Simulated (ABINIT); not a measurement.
## Rb (Im-3m): phonons and their coupling to the electrons

Wanted: the coupling constant λ of Rb (Im-3m) at ambient pressure.

Calculated with ABINIT 10.8.3; DFT PBEsol, scalar-relativistic, plane waves, PseudoDojo norm-conserving pseudopotentials.

Report form: the programs' logs are mostly left out.

The database entry behind the starting cell lists a temperature near 78 K, so it need not match the best structure at ambient conditions.

### 1. Set-up

It takes space group Im-3m (No. 229, cubic). The conventional cell has a = 5.605 Å, b = 5.605 Å, c = 5.605 Å, α = 90.00°, β = 90.00°, γ = 90.00°. Nearest to Rb lie 8 Rb at 4.85 Å.

### 2. A probe with smearing

A first run with smearing and empty bands tells whether the crystal has a gap, which decides between fixed occupations and smearing later on.

Contents of probe.abi:

```
# ground state
tolvrs 1.0d-08
prtden 1
prtwf 1

# basis, mesh and filling
ecut 19.0
ngkpt 4 4 4
nshiftk 1
shiftk 0.0 0.0 0.0
istwfk *1
occopt 7
tsmear 0.005
nband 10
nstep 100
diemac 9.0
prtebands 0
prtgsr 0

# cell and atoms
acell 9.172867403 9.172867403 9.172867403
rprim 
    -0.5773502692 0.5773502692 0.5773502692
    0.5773502692 -0.5773502692 0.5773502692
    0.5773502692 0.5773502692 -0.5773502692
ntypat 1
znucl 37
natom 1
typat 1
xred 
    0.0 0.0 0.0
pp_dirpath "./pseudo"
pseudos "Rb.upf"
```

Launch:

```bash
OMP_NUM_THREADS=1 mpirun -n 4 abinit probe.abi > probe.log
```

The job ended after 2 s (4 MPI ranks of AMD EPYC 9R45, shared host; 7.3 s of CPU time).

Read from the output:

- volume per atom: 88.04 Å³
- pressure: -0.2156 GPa
- gap on the k-mesh: 0 eV

No gap opens on this mesh, so smearing is kept; the printed pressure holds the stress of the finite basis too.

### 3. Relaxing the cell and atoms

The harmonic expansion needs vanishing forces, and a free crystal bears no stress, so cell and atoms are brought to rest. Stress is more sensitive to the basis than forces are: the last 3 Ha under the cutoff are smoothed with ecutsm, and the cutoff is raised above that of the later runs.

Contents of relax.abi:

```
# relaxation
ionmov 2
optcell 2
dilatmx 1.08
ntime 40
tolmxf 1.0d-05
tolvrs 1.0d-14
prtwf 0
prtden 0
chksymtnons 0

# basis, mesh and filling
ecut 25.0
ecutsm 3.0
ngkpt 8 8 8
nshiftk 1
shiftk 0.0 0.0 0.0
istwfk *1
occopt 7
tsmear 0.01
nband 10
nstep 100
diemac 1000000.0
prtebands 0
prtgsr 0

# cell and atoms
acell 9.172867403 9.172867403 9.172867403
rprim 
    -0.5773502692 0.5773502692 0.5773502692
    0.5773502692 -0.5773502692 0.5773502692
    0.5773502692 0.5773502692 -0.5773502692
ntypat 1
znucl 37
natom 1
typat 1
xred 
    0.0 0.0 0.0
pp_dirpath "./pseudo"
pseudos "Rb.upf"
```

Launch:

```bash
OMP_NUM_THREADS=1 mpirun -n 4 abinit relax.abi > relax.log
```

Run time: 18 s. Hardware: 4 MPI ranks.

Step by step:

| step | energy less that of the first step (eV) | largest force (eV/Å) | volume (Å³) |
| --- | --- | --- | --- |
| 1 | 0.0000 | 0.0000 | 88.04 |
| 2 | 0.0000 | 0.0000 | 88.03 |
| 3 | -0.0002 | 0.0000 | 86.62 |

| conventional cell, symmetrised | before | after | change |
| --- | --- | --- | --- |
| a (Å) | 5.605 | 5.575 | -0.5 % |
| b (Å) | 5.605 | 5.575 | -0.5 % |
| c (Å) | 5.605 | 5.575 | -0.5 % |
| volume (Å³/atom) | 88.04 | 86.62 | -1.6 % |

Final coordinates:

```cif
data_structure
_symmetry_space_group_name_H-M 'P 1'
_symmetry_Int_Tables_number 1
_cell_length_a 4.8278
_cell_length_b 4.8278
_cell_length_c 4.8278
_cell_angle_alpha 109.471
_cell_angle_beta 109.471
_cell_angle_gamma 109.471
_cell_volume 86.62
loop_
_atom_site_label
_atom_site_type_symbol
_atom_site_fract_x
_atom_site_fract_y
_atom_site_fract_z
_atom_site_occupancy
Rb1 Rb 0.00000 0.00000 0.00000 1
```

Read from the output:

```yaml
volume_per_atom: 86.62 Å³
pressure: 7.67e-4 GPa
```

The volume changes by -1.6 % in this run and stands -1.6 % from the first cell.

### 4. Ground state

First-order wavefunctions inherit every error of the ground state, hence the very tight tolvrs. Smearing stays on, as the first look found no gap above 0.3 eV.

Contents of gs.abi:

```
# ground state
tolvrs 1.0d-16
prtden 1
prtwf 1

# basis, mesh and filling
ecut 19.0
ngkpt 8 8 8
nshiftk 1
shiftk 0.0 0.0 0.0
istwfk *1
occopt 7
tsmear 0.01
nband 10
nstep 100
diemac 1000000.0
prtebands 0
prtgsr 0

# cell and atoms
acell 9.123179014 9.123179014 9.123179014
rprim 
    -0.5773502692 0.5773502692 0.5773502692
    0.5773502692 -0.5773502692 0.5773502692
    0.5773502692 0.5773502692 -0.5773502692
ntypat 1
znucl 37
natom 1
typat 1
xred 
    0.0 0.0 0.0
pp_dirpath "./pseudo"
pseudos "Rb.upf"
```

Launch:

```bash
OMP_NUM_THREADS=1 mpirun -n 4 abinit gs.abi > gs.log
```

Run time: 4.4 s. Hardware: 4 MPI ranks.

This step gave:

```yaml
pressure: -0.2474 GPa
```

The cell stands at -0.25 GPa: the relaxation ran with a smoothed and higher cutoff, and the difference is a stress of the finite basis.

### 5. Linear response at Γ

At q = 0 one unit cell holds all displacements. The response is solved for single atoms along the cell's directions, and symmetry skips those that follow from others. The crystal is treated as a metal, which screens a static field, so no field response is asked.

Contents of dfpt_gamma.abi:

```

# common to the responses
getwfk_filepath "gso_WFK"
kptopt 2
nqpt 1
qpt 0.0 0.0 0.0
asr 0
chneut 0

# displacements
rfphon 1
rfatpol 1 1
rfdir 1 1 1
tolvrs 1.0d-10
prtwf 0
prtpot 1

# basis, mesh and filling
ecut 19.0
ngkpt 8 8 8
nshiftk 1
shiftk 0.0 0.0 0.0
istwfk *1
occopt 7
tsmear 0.01
nband 10
nstep 100
diemac 1000000.0
prtebands 0
prtgsr 0

# cell and atoms
acell 9.123179014 9.123179014 9.123179014
rprim 
    -0.5773502692 0.5773502692 0.5773502692
    0.5773502692 -0.5773502692 0.5773502692
    0.5773502692 0.5773502692 -0.5773502692
ntypat 1
znucl 37
natom 1
typat 1
xred 
    0.0 0.0 0.0
pp_dirpath "./pseudo"
pseudos "Rb.upf"
```

Launch:

```bash
OMP_NUM_THREADS=1 mpirun -n 4 abinit dfpt_gamma.abi > dfpt_gamma.log
```

It took 6.8 s on 4 MPI ranks.

With one atom there are acoustic modes alone, which should vanish; they come out at 0.70 cm⁻¹ in size, the error that the sum rule removes later.

### 6. Phonons on a q mesh

Linear response treats each wavevector of the 4×4×4 mesh in the unit cell; the first-order potentials are kept for the electron-phonon matrix elements.

Contents of dfpt_q.abi:

```
ndtset 7

# wavevectors
qpt1 0.25 0.0 0.0
qpt2 0.5 0.0 0.0
qpt3 0.25 0.25 0.0
qpt4 0.25 0.25 0.25
qpt5 -0.25 0.25 0.25
qpt6 0.5 0.5 0.25
qpt7 0.5 0.5 0.5

# displacements
getwfk_filepath "gso_WFK"
getwfq_filepath "gso_WFK"
kptopt 3
nqpt 1
rfphon 1
rfatpol 1 1
rfdir 1 1 1
tolvrs 1.0d-10
prtwf 0
prtpot 1

# basis, mesh and filling
ecut 19.0
ngkpt 8 8 8
nshiftk 1
shiftk 0.0 0.0 0.0
istwfk *1
occopt 7
tsmear 0.01
nband 10
nstep 100
diemac 1000000.0
prtebands 0
prtgsr 0

# cell and atoms
acell 9.123179014 9.123179014 9.123179014
rprim 
    -0.5773502692 0.5773502692 0.5773502692
    0.5773502692 -0.5773502692 0.5773502692
    0.5773502692 0.5773502692 -0.5773502692
ntypat 1
znucl 37
natom 1
typat 1
xred 
    0.0 0.0 0.0
pp_dirpath "./pseudo"
pseudos "Rb.upf"
```

Launch:

```bash
OMP_NUM_THREADS=1 mpirun -n 4 abinit dfpt_q.abi > dfpt_q.log
```

Elapsed: 7 min, on 4 MPI ranks.

Read from the output:

```
lowest mode on the q mesh (acoustic ones at the zone centre apart) : 6.84 cm⁻¹
```

Frequencies (cm⁻¹) before the sum rule at the irreducible wavevectors but Γ, which is solved apart; negative means imaginary. Frequencies by wavevector:

| q (fractions) | star | mode 1 | mode 2 | mode 3 |
| --- | --- | --- | --- | --- |
| 0.25 0 0 | 12 | 6.84 | 21.74 | 34.13 |
| 0.5 0 0 | 6 | 9.44 | 30.91 | 49.22 |
| 0.25 0.25 0 | 24 | 18.67 | 34.36 | 45 |
| 0.25 0.25 0.25 | 2 | 36.77 | 36.77 | 36.77 |
| -0.25 0.25 0.25 | 6 | 31.54 | 31.54 | 34.37 |
| 0.5 0.5 0.25 | 12 | 31.72 | 39.07 | 47.37 |
| 0.5 0.5 0.5 | 1 | 45.92 | 45.92 | 45.92 |

### 7. Dispersion

anaddb transforms the dynamical matrices to force constants and back along the path; points of the mesh come back as solved, but for the sum rule and, in polar crystals, the LO-TO term at Γ; the rest is interpolation.

Contents of anaddb.abi:

```
ddb_filepath "all_DDB"
output_file "anaddb.abo"
outdata_prefix "anaddb"
ifcflag 1
ngqpt 4 4 4
nqshft 1
q1shft 0.0 0.0 0.0
asr 1
chneut 0
dipdip 0
dipquad 0
quadquad 0
enunit 0
eivec 0
nph1l 62
qph1l 
    0.0 0.0 0.0 1.0
    0.05 -0.05 0.05 1.0
    0.1 -0.1 0.1 1.0
    0.15 -0.15 0.15 1.0
    0.2 -0.2 0.2 1.0
    0.25 -0.25 0.25 1.0
    0.3 -0.3 0.3 1.0
    0.35 -0.35 0.35 1.0
    0.4 -0.4 0.4 1.0
    0.45 -0.45 0.45 1.0
    0.5 -0.5 0.5 1.0
    0.45 -0.45 0.5 1.0
    0.4 -0.4 0.5 1.0
    0.35 -0.35 0.5 1.0
    0.3 -0.3 0.5 1.0
    0.25 -0.25 0.5 1.0
    0.2 -0.2 0.5 1.0
    0.15 -0.15 0.5 1.0
    0.1 -0.1 0.5 1.0
    0.05 -0.05 0.5 1.0
    0.0 0.0 0.5 1.0
    0.0 0.0 0.45 1.0
    0.0 0.0 0.4 1.0
    0.0 0.0 0.35 1.0
    0.0 0.0 0.3 1.0
    0.0 0.0 0.25 1.0
    0.0 0.0 0.2 1.0
    0.0 0.0 0.15 1.0
    0.0 0.0 0.1 1.0
    0.0 0.0 0.05 1.0
    0.0 0.0 0.0 1.0
    0.025 0.025 0.025 1.0
    0.05 0.05 0.05 1.0
    0.075 0.075 0.075 1.0
    0.1 0.1 0.1 1.0
    0.125 0.125 0.125 1.0
    0.15 0.15 0.15 1.0
    0.175 0.175 0.175 1.0
    0.2 0.2 0.2 1.0
    0.225 0.225 0.225 1.0
    0.25 0.25 0.25 1.0
    0.275 0.175 0.275 1.0
    0.3 0.1 0.3 1.0
    0.325 0.025 0.325 1.0
    0.35 -0.05 0.35 1.0
    0.375 -0.125 0.375 1.0
    0.4 -0.2 0.4 1.0
    0.425 -0.275 0.425 1.0
    0.45 -0.35 0.45 1.0
    0.475 -0.425 0.475 1.0
    0.5 -0.5 0.5 1.0
    0.25 0.25 0.25 1.0
    0.225 0.225 0.275 1.0
    0.2 0.2 0.3 1.0
    0.175 0.175 0.325 1.0
    0.15 0.15 0.35 1.0
    0.125 0.125 0.375 1.0
    0.1 0.1 0.4 1.0
    0.075 0.075 0.425 1.0
    0.05 0.05 0.45 1.0
    0.025 0.025 0.475 1.0
    0.0 0.0 0.5 1.0
```

Contents of mrgddb.in:

```
all_DDB
merged
8
dfpt_gammao_DDB
dfpt_qo_DS1_DDB
dfpt_qo_DS2_DDB
dfpt_qo_DS3_DDB
dfpt_qo_DS4_DDB
dfpt_qo_DS5_DDB
dfpt_qo_DS6_DDB
dfpt_qo_DS7_DDB
```

Launch:

```bash
mrgddb < mrgddb.in > mrgddb.log
OMP_NUM_THREADS=1 anaddb anaddb.abi > anaddb.log
```

Elapsed: 0.62 s, on 1 thread.

Numbers from this step:

| Quantity | Value |
| --- | --- |
| lowest frequency on the path | 0 cm⁻¹ |

Anaddb. The phonon branches at the labelled points (cm⁻¹):

| point | branch 1 | branch 2 | branch 3 |
| --- | --- | --- | --- |
| Γ | 0 | 0 | 0 |
| halfway | 32 | 32 | 34 |
| H | 46 | 46 | 46 |
| halfway | 32 | 39 | 47 |
| N | 10 | 31 | 49 |
| halfway | 7 | 22 | 34 |
| Γ | 0 | 0 | 0 |
| halfway | 20 | 20 | 39 |
| P | 37 | 37 | 37 |
| halfway | 24 | 44 | 44 |
| H | 46 | 46 | 46 |
| jump to P | 37 | 37 | 37 |
| halfway | 22 | 34 | 46 |
| N | 10 | 31 | 49 |

All branches are real along the path.

### 8. Sums over the zone

Sums over the zone need many more wavevectors than were solved, so the interpolation is sampled on a dense mesh.

Contents of anaddb.abi:

```
ddb_filepath "all_DDB"
output_file "anaddb.abo"
outdata_prefix "anaddb"
ifcflag 1
ngqpt 4 4 4
nqshft 1
q1shft 0.0 0.0 0.0
asr 1
chneut 0
dipdip 0
dipquad 0
quadquad 0
prtdos 2
ng2qpt 11 11 11
dosdeltae 4.5563e-06
ntemper 11
temperinc 100.0
tempermin 0.0
```

Launch:

```bash
OMP_NUM_THREADS=1 anaddb anaddb.abi > anaddb.log
```

The job ended after 0.62 s (1 thread).

Numbers from this step:

```yaml
share_of_modes_beyond_3i_cm_minus1_on_the_dense_interpolated_mesh: 0
zero_point_energy_per_atom: 5.88 meV
heat_capacity_at_300_k: 24.89 J/(mol atoms K)
vibrational_entropy_at_300_k: 74.11 J/(mol atoms K)
```

The phonon density of states has structure finer than the step of the table below, so its rows give means over 5 cm⁻¹, whole bins alone (the curve runs from -30 to 79 cm⁻¹). Peaks (cm⁻¹: height): 32.0: 0.0923, 46.0: 0.220.

Tetrahedra. Table of phonon density of states by wavenumber; means over each step:

wavenumber (cm⁻¹), phonon density of states (1/cm⁻¹/cell) and a bar:
```
       -5      0.000 
        0      0.000 
        5      0.004 #
       10      0.026 ######
       15      0.057 #############
       20      0.073 ################
       25      0.059 #############
       30      0.076 #################
       35      0.086 ###################
       40      0.072 ################
       45      0.134 ##############################
       50      0.013 ###
       55      0.000
```

Harmonic thermodynamic functions per atom, summed over the density of states scaled to three modes an atom; melting is ignored. Thermodynamic functions:

| T (K) | F_vib (meV/atom) | S (J/mol-atom/K) | C_V (J/mol-atom/K) |
| --- | --- | --- | --- |
| 0 | 5.88 | 0 | 0 |
| 50 | -1.8 | 30.33 | 23.12 |
| 100 | -22.27 | 46.91 | 24.47 |
| 200 | -80.76 | 64.03 | 24.82 |
| 300 | -152.7 | 74.11 | 24.89 |
| 400 | -233.4 | 81.27 | 24.91 |
| 500 | -320.6 | 86.83 | 24.92 |
| 600 | -413 | 91.37 | 24.93 |
| 700 | -509.8 | 95.22 | 24.93 |
| 800 | -610.2 | 98.55 | 24.94 |
| 900 | -713.9 | 101.5 | 24.94 |
| 1000 | -820.5 | 104.1 | 24.94 |

At 300 K the heat capacity has reached 100 % of the Dulong-Petit value.

### 9. Levels on a dense mesh

The coupling is a sum over pairs of states at the Fermi level and needs a much denser mesh than the density does.

Contents of nscf.abi:

```
# bands on a dense mesh
iscf -2
getden_filepath "gso_DEN"
tolwfr 1.0d-16
nbdbuf 2
prtwf 1

# basis, mesh and filling
ecut 19.0
ngkpt 16 16 16
nshiftk 1
shiftk 0.0 0.0 0.0
istwfk *1
occopt 7
tsmear 0.01
nband 10
nstep 100
diemac 1000000.0
prtebands 0
prtgsr 0

# cell and atoms
acell 9.123179014 9.123179014 9.123179014
rprim 
    -0.5773502692 0.5773502692 0.5773502692
    0.5773502692 -0.5773502692 0.5773502692
    0.5773502692 0.5773502692 -0.5773502692
ntypat 1
znucl 37
natom 1
typat 1
xred 
    0.0 0.0 0.0
pp_dirpath "./pseudo"
pseudos "Rb.upf"
```

Launch:

```bash
OMP_NUM_THREADS=1 mpirun -n 4 abinit nscf.abi > nscf.log
```

Wall time 11 s (4 MPI ranks); 42 s of CPU time.

### 10. Electron-phonon sums

The double-delta sum over the Fermi surface is done by tetrahedra, which need no width.

Contents of eph.abi:

```
# electron-phonon driver
optdriver 7
eph_task 1
getwfk_filepath "nscfo_WFK"
getddb_filepath "all_DDB"
getdvdb_filepath "all_DVDB"
ddb_ngqpt 4 4 4
eph_intmeth 2
eph_fsewin 0.15
symdynmat 0
dipdip 0
dipquad 0
quadquad 0
ph_ngqpt 12 12 12
ph_nqshift 1
ph_qshift 0.0 0.0 0.0
ph_intmeth 1
ph_smear 3.0 meV
ph_ndivsm 8
ph_nqpath 6
ph_qpath 
    0.0 0.0 0.0
    0.5 -0.5 0.5
    0.0 0.0 0.5
    0.0 0.0 0.0
    0.25 0.25 0.25
    0.5 -0.5 0.5
prtphdos 0

# basis, mesh and filling
ecut 19.0
ngkpt 16 16 16
nshiftk 1
shiftk 0.0 0.0 0.0
istwfk *1
occopt 7
tsmear 0.01
nband 10
nstep 100
diemac 1000000.0
prtebands 0
prtgsr 0

# cell and atoms
acell 9.123179014 9.123179014 9.123179014
rprim 
    -0.5773502692 0.5773502692 0.5773502692
    0.5773502692 -0.5773502692 0.5773502692
    0.5773502692 0.5773502692 -0.5773502692
ntypat 1
znucl 37
natom 1
typat 1
xred 
    0.0 0.0 0.0
pp_dirpath "./pseudo"
pseudos "Rb.upf"
```

Launch:

```bash
mrgdv merge all_DVDB dfpt_gammao_POT1 dfpt_qo_DS1_POT1 dfpt_qo_DS1_POT2 dfpt_qo_DS2_POT1 dfpt_qo_DS2_POT2 dfpt_qo_DS3_POT1 dfpt_qo_DS3_POT3 dfpt_qo_DS4_POT1 dfpt_qo_DS5_POT1 dfpt_qo_DS6_POT1 dfpt_qo_DS6_POT3 dfpt_qo_DS7_POT1
OMP_NUM_THREADS=1 mpirun -n 4 abinit eph.abi > eph.log
```

Elapsed: 30 s, on 4 MPI ranks; 2 min of CPU time.

This step gave:

```yaml
electron_phonon_coupling_constant: 0.192
density_of_states_at_the_fermi_level: 0.9077 states/eV/cell
logarithmic_mean_frequency_weighted_by_the_coupling: 31.6 K
```

Couplings of single modes at the solved wavevectors; frequencies and widths converted from Hartree. Mode couplings:

| q (fractions) | mode | frequency (cm⁻¹) | lambda | linewidth (GHz) |
| --- | --- | --- | --- | --- |
| 0.25 0 0 | 1 | 6.9 | 0.0013 | 0 |
| 0.25 0 0 | 2 | 21.8 | 0 | 0 |
| 0.25 0 0 | 3 | 34.1 | 0.1238 | 1.53 |
| 0.5 0 0 | 1 | 9.5 | 0.6658 | 0.63 |
| 0.5 0 0 | 2 | 30.9 | 0.0843 | 0.85 |
| 0.5 0 0 | 3 | 49.2 | 0.0718 | 1.84 |
| 0.25 0.25 0 | 1 | 18.7 | 0.0686 | 0.25 |
| 0.25 0.25 0 | 2 | 34.4 | 0.0254 | 0.32 |
| 0.25 0.25 0 | 3 | 45 | 0.0619 | 1.33 |
| 0.25 0.25 0.25 | 1 | 36.8 | 0.0432 | 0.62 |
| 0.25 0.25 0.25 | 2 | 36.8 | 0.0432 | 0.62 |
| 0.25 0.25 0.25 | 3 | 36.8 | 0.0434 | 0.62 |
| -0.25 0.25 0.25 | 1 | 31.5 | 0.0226 | 0.24 |
| -0.25 0.25 0.25 | 2 | 31.5 | 0.0226 | 0.24 |
| -0.25 0.25 0.25 | 3 | 34.4 | 0.1048 | 1.31 |
| 0.5 0.5 0.25 | 1 | 31.7 | 0.0225 | 0.24 |
| 0.5 0.5 0.25 | 2 | 39.1 | 0.0149 | 0.24 |
| 0.5 0.5 0.25 | 3 | 47.4 | 0.0392 | 0.93 |
| 0.5 0.5 0.5 | 1 | 45.9 | 0.0108 | 0.24 |
| 0.5 0.5 0.5 | 2 | 45.9 | 0.0108 | 0.24 |
| 0.5 0.5 0.5 | 3 | 45.9 | 0.0133 | 0.3 |

ω_log is not in the output file: it is worked out here from the mode couplings with the weights of the stars. The run also writes an interpolated α²F; it is smeared by 3 meV, which distorts soft spectra, and is not used here.

λ sums to 0.19 on the q mesh, where the acoustic modes at Γ count as zero; the strongest single coupling, 0.67, is that of mode 1 at q = (0.5 0 0) (the Gaussian sums give totals of 0.20 and 0.19).

(Continued in part 2 of 2.)

[Host names and launcher messages were left out of these logs when they were recorded.]

[Logs are printed without paths, hosts, clocks, repeated set-up lines and the standing remarks that a program may print on its own settings, such as how far it seeks lower states.]

[Hosts, paths, dates, database ids (printed as entryN), source tags and the programs' standing remarks are cut or masked in the printed files.]
